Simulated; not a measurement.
# MoSe2 (P6_3/mmc): the dielectric response by several routes, part 2 of 2

Aim: the electronic dielectric constant of MoSe2 (P6_3/mmc) by perturbation theory, a sum over states and the RPA step of G0W0.

Linear response on LDA, plane waves, PAW. Known limits of the many-body steps: not at the basis limit; no spin-orbit coupling; coarse k mesh.

So far. Step 2 (Response to a homogeneous field): One over ε∞ averages 0.08, well under the quarter of exact exchange in PBE0, which by this rule of thumb may open the gap too far. Step 3 (Independent-particle spectrum): The sum gives ε∞ = 17.77 and 11.51 without local fields.

The database entry behind the starting cell has ideal inner coordinates that were not refined, so it need not match the best structure at ambient conditions.

## (3) Independent-particle spectrum (continued)

Level of this step: independent-particle optics on LDA, plane waves, PAW.

Independent particles, no local fields, Gaussian width 0.2 eV. The loss function by photon energy; read off at these points:

```tsv
photon energy (eV)	xx=yy	zz
1.00	1.1e-5	0
1.50	0.00579	3.9e-5
2.00	0.0140	0.00777
2.50	0.0256	0.0351
3.00	0.0400	0.0339
3.50	0.0584	0.0244
4.00	0.0526	0.0315
4.50	0.0699	0.0323
5.00	0.0753	0.0505
5.50	0.0965	0.0629
6.00	0.102	0.116
6.50	0.129	0.160
7.00	0.182	0.136
7.50	0.271	0.169
8.00	0.430	0.136
8.50	0.267	0.115
9.00	0.228	0.115
9.50	0.178	0.145
10.00	0.184	0.146
10.50	0.202	0.158
11.00	0.193	0.153
11.50	0.205	0.158
12.00	0.256	0.191
12.50	0.313	0.265
13.00	0.298	0.335
13.50	0.380	0.388
14.00	0.340	0.321
14.50	0.366	0.314
15.00	0.390	0.307
15.50	0.415	0.297
16.00	0.523	0.307
16.50	0.535	0.401
17.00	0.549	0.433
17.50	0.620	0.516
18.00	0.771	0.720
18.50	0.984	0.981
19.00	1.16	1.44
19.50	1.49	1.53
20.00	1.98	2.06
20.50	2.55	2.55
21.00	3.26	3.29
21.50	3.65	3.75
21.80	3.65	4.07
22.00	3.64	4.05
22.30	3.73	3.92
22.50	3.50	3.72
23.00	3.04	3.35
23.50	2.38	3.13
24.00	1.91	2.52
24.50	1.55	1.94
25.00	1.40	1.66
```

## (4) RPA screening from the G0W0 run

G0W0 replaces the xc potential by the self-energy, built once from these orbitals. Only a window of levels is corrected, while the sums run over the empty bands that the input names.

This step: G0W0 on LDA, plane waves, PAW.

File input.yaml:

```yaml
crystal:
  lattice:
    - [3.288, 0.0, 0.0]
    - [-1.644, 2.8474915276, 0.0]
    - [0.0, 0.0, 12.9]
  atoms:
    - { symbol: Mo, position: [0.3333333333, 0.6666666667, 0.25] }
    - { symbol: Mo, position: [0.6666666667, 0.3333333333, 0.75] }
    - { symbol: Se, position: [0.3333333333, 0.6666666667, 0.6224950393] }
    - { symbol: Se, position: [0.6666666667, 0.3333333333, 0.1224950393] }
    - { symbol: Se, position: [0.3333333333, 0.6666666667, 0.8775049607] }
    - { symbol: Se, position: [0.6666666667, 0.3333333333, 0.3775049607] }
kpoints:
  mp_grid: { grid: [6, 6, 2] }
hamiltonian:
  xc: lda
scf:
  occupations: { method: fixed }
gw:
  n_empty_bands: 956
  ecut_chi: 230.0
  qp_bands: [v2, c2]
  qp_kpoints: band_edges
  screening: { model: contour_deformation }
```

Command:

```sh
dft run input.yaml --threads 3 --pin off --max-ram 92160MiB --backend cuda --events-out ev --progress --plain --runs-dir out --devices 1 --max-vram 13GiB  # rebuilt from the run's record
```

Numbers of over 12 decimals in the logs are rounded to 6 here.

The log of the run:

```text
GPUs: using 1 of 1 available (devices: 1).
[...]
GPU FFT provider: cuFFT
GPU libraries: cuBLAS 13.8.2, cuFFT 12.4.0, cuSOLVER 12.3.4
Crystal: 6 atoms, lattice volume = 120.777 Å³
Basis set: ecut = 420 eV, 2395 PW (Γ)
Bands: 56, of which v1, the nominal top of the filled ones, is band 46 counted from 1 (45 counted from 0)
Symmetry: 24 space group operations
[...]
k-points: 14 of 72
[...]
1    48     14.6731   -13.8062    -4.4304   -18.5033  0.7394    14.9414    14.9398  root
[...]
13    45     11.7220   -18.8991     0.1536   -18.7859  0.7305    11.7623    11.7623  root
    13    46     11.7220   -18.8991     0.1536   -18.7859  0.7305    11.7623    11.7623  root
    13    47     13.2483   -15.9087    -4.2261   -20.5397  0.7210    13.6563    13.6532  root
    13    48     13.2483   -15.9087    -4.2261   -20.5397  0.7210    13.6563    13.6532  root
[key lines of the parts left out:]
SCF converged after 7 iterations
Free energy (F): -31223.094368 eV
Fermi energy:    12.216541 eV
```

Wall time 97 s (1 × NVIDIA H100 80GB HBM3 (shared by 6 runs) with 3 threads of AMD EPYC 7R13 (Zen 3), shared host); peak memory 3.9 GiB; 2.9 min of CPU time.

Numbers from this step:

* bands summed: 1002
* RPA ε∞ on this mesh (eigenvalues): 7.822, 16.44, 16.44
* plane waves in the screening matrix: 925
* G0W0 gap on the mesh: 1.149 eV
* k of the valence top: 0, 0, 0
* k of the conduction bottom: 0.1667, 0.1667, 0
* starting gap on the mesh: 0.8105 eV
* least direct G0W0 gap on the computed points: 1.770 eV

The gap on the mesh goes from 0.81 eV to 1.15 eV, a correction of +0.34 eV. Between the two edge states, bare exchange in place of the xc potential would open the gap by 4.47 eV, and correlation takes back 4.14 eV.

Mean over the mesh in bins of 0.25 1/Å. Static inverse dielectric function, diagonal against length of q+G:

length of q+G (Å⁻¹), static inverse dielectric function, diagonal and a bar from the least value:
```
     0.34      0.104 
     0.52      0.135 #
     0.75      0.180 ###
     1.01      0.256 #####
     1.27      0.338 ########
     1.51      0.411 ##########
     1.75      0.481 #############
     2.00      0.551 ###############
     2.26      0.614 #################
     2.51      0.668 ###################
     2.76      0.713 #####################
     3.01      0.751 ######################
     3.26      0.785 #######################
     3.51      0.814 ########################
     3.75      0.840 #########################
     4.00      0.863 ##########################
     4.25      0.885 ##########################
     4.51      0.903 ###########################
     4.76      0.918 ############################
     5.00      0.931 ############################
     5.25      0.941 ############################
     5.50      0.950 #############################
     5.75      0.957 #############################
     6.00      0.963 #############################
     6.25      0.969 #############################
     6.50      0.973 #############################
     6.75      0.977 ##############################
     7.00      0.981 ##############################
     7.25      0.984 ##############################
     7.50      0.986 ##############################
     7.70      0.988 ##############################
```

## (5) The values together

Times are wall times on 1 × NVIDIA H100 80GB HBM3 (shared by 6 runs) with 3 threads of AMD EPYC 7R13 (Zen 3), shared host, good to a factor of about two.

```tsv
method	mesh	ε∞, low	middle	high	mean	time
perturbation theory (local fields and xc kernel)	9×9×2 (response on 576 points)	7.97	16.69	16.69	13.78	67 s
sum over states (no local fields)	12×12×2	11.51	17.77	17.77	15.68	93 s
RPA with local fields, on the GW mesh	6×6×2	7.82	16.44	16.44	13.56	97 s
```

## (6) Results

| Property | Result |
| --- | --- |
| perturbation theory (local fields and xc kernel) | 7.97, 16.69, 16.69 |
| sum over states (no local fields) | 11.51, 17.77, 17.77 |
| RPA with local fields, on the GW mesh | 7.82, 16.44, 16.44 |

What this shows: Mean Born effective charge: Mo1 -1.58, Se3 0.79 e. The most distinct maxima of the ε₂ (xx=yy) lie at 2.8 and 9.7 eV, the highest at 2.8 eV. The loss function (xx=yy) has its highest peak at 22.3 eV. The sum without local fields gives 15.68 in the mean against 13.78 by perturbation theory; local fields lower ε∞ and the xc kernel gives part of it back, though the sum also carries the error of its own mesh. The RPA values on the 6×6×2 mesh average 0.98 times those of perturbation theory (means 13.56 and 13.78, which can hide unlike anisotropies). Without the xc kernel RPA should lie a little lower, and the mean does, by little. LDA usually puts the gap too low, which tends to raise ε∞. Ions are clamped, so the lattice part of the static constant is not in these numbers.

[Paths, hosts, dates, memory and timing lines, banners, echoed tables and standing remarks are left out of the program output.]

[Logs are printed without paths, hosts, clocks, repeated set-up lines and the standing remarks that a program may print on its own settings, such as how far it seeks lower states.]

[Runs of the session that timed out or met a known fault of the program may be left out.]

[Cells called generated may have been cut or substituted from an entry of the Crystallography Open Database or the Materials Project.]

[Hosts, paths, dates, database ids (printed as entryN), source tags and the programs' standing remarks are cut or masked in the printed files.]
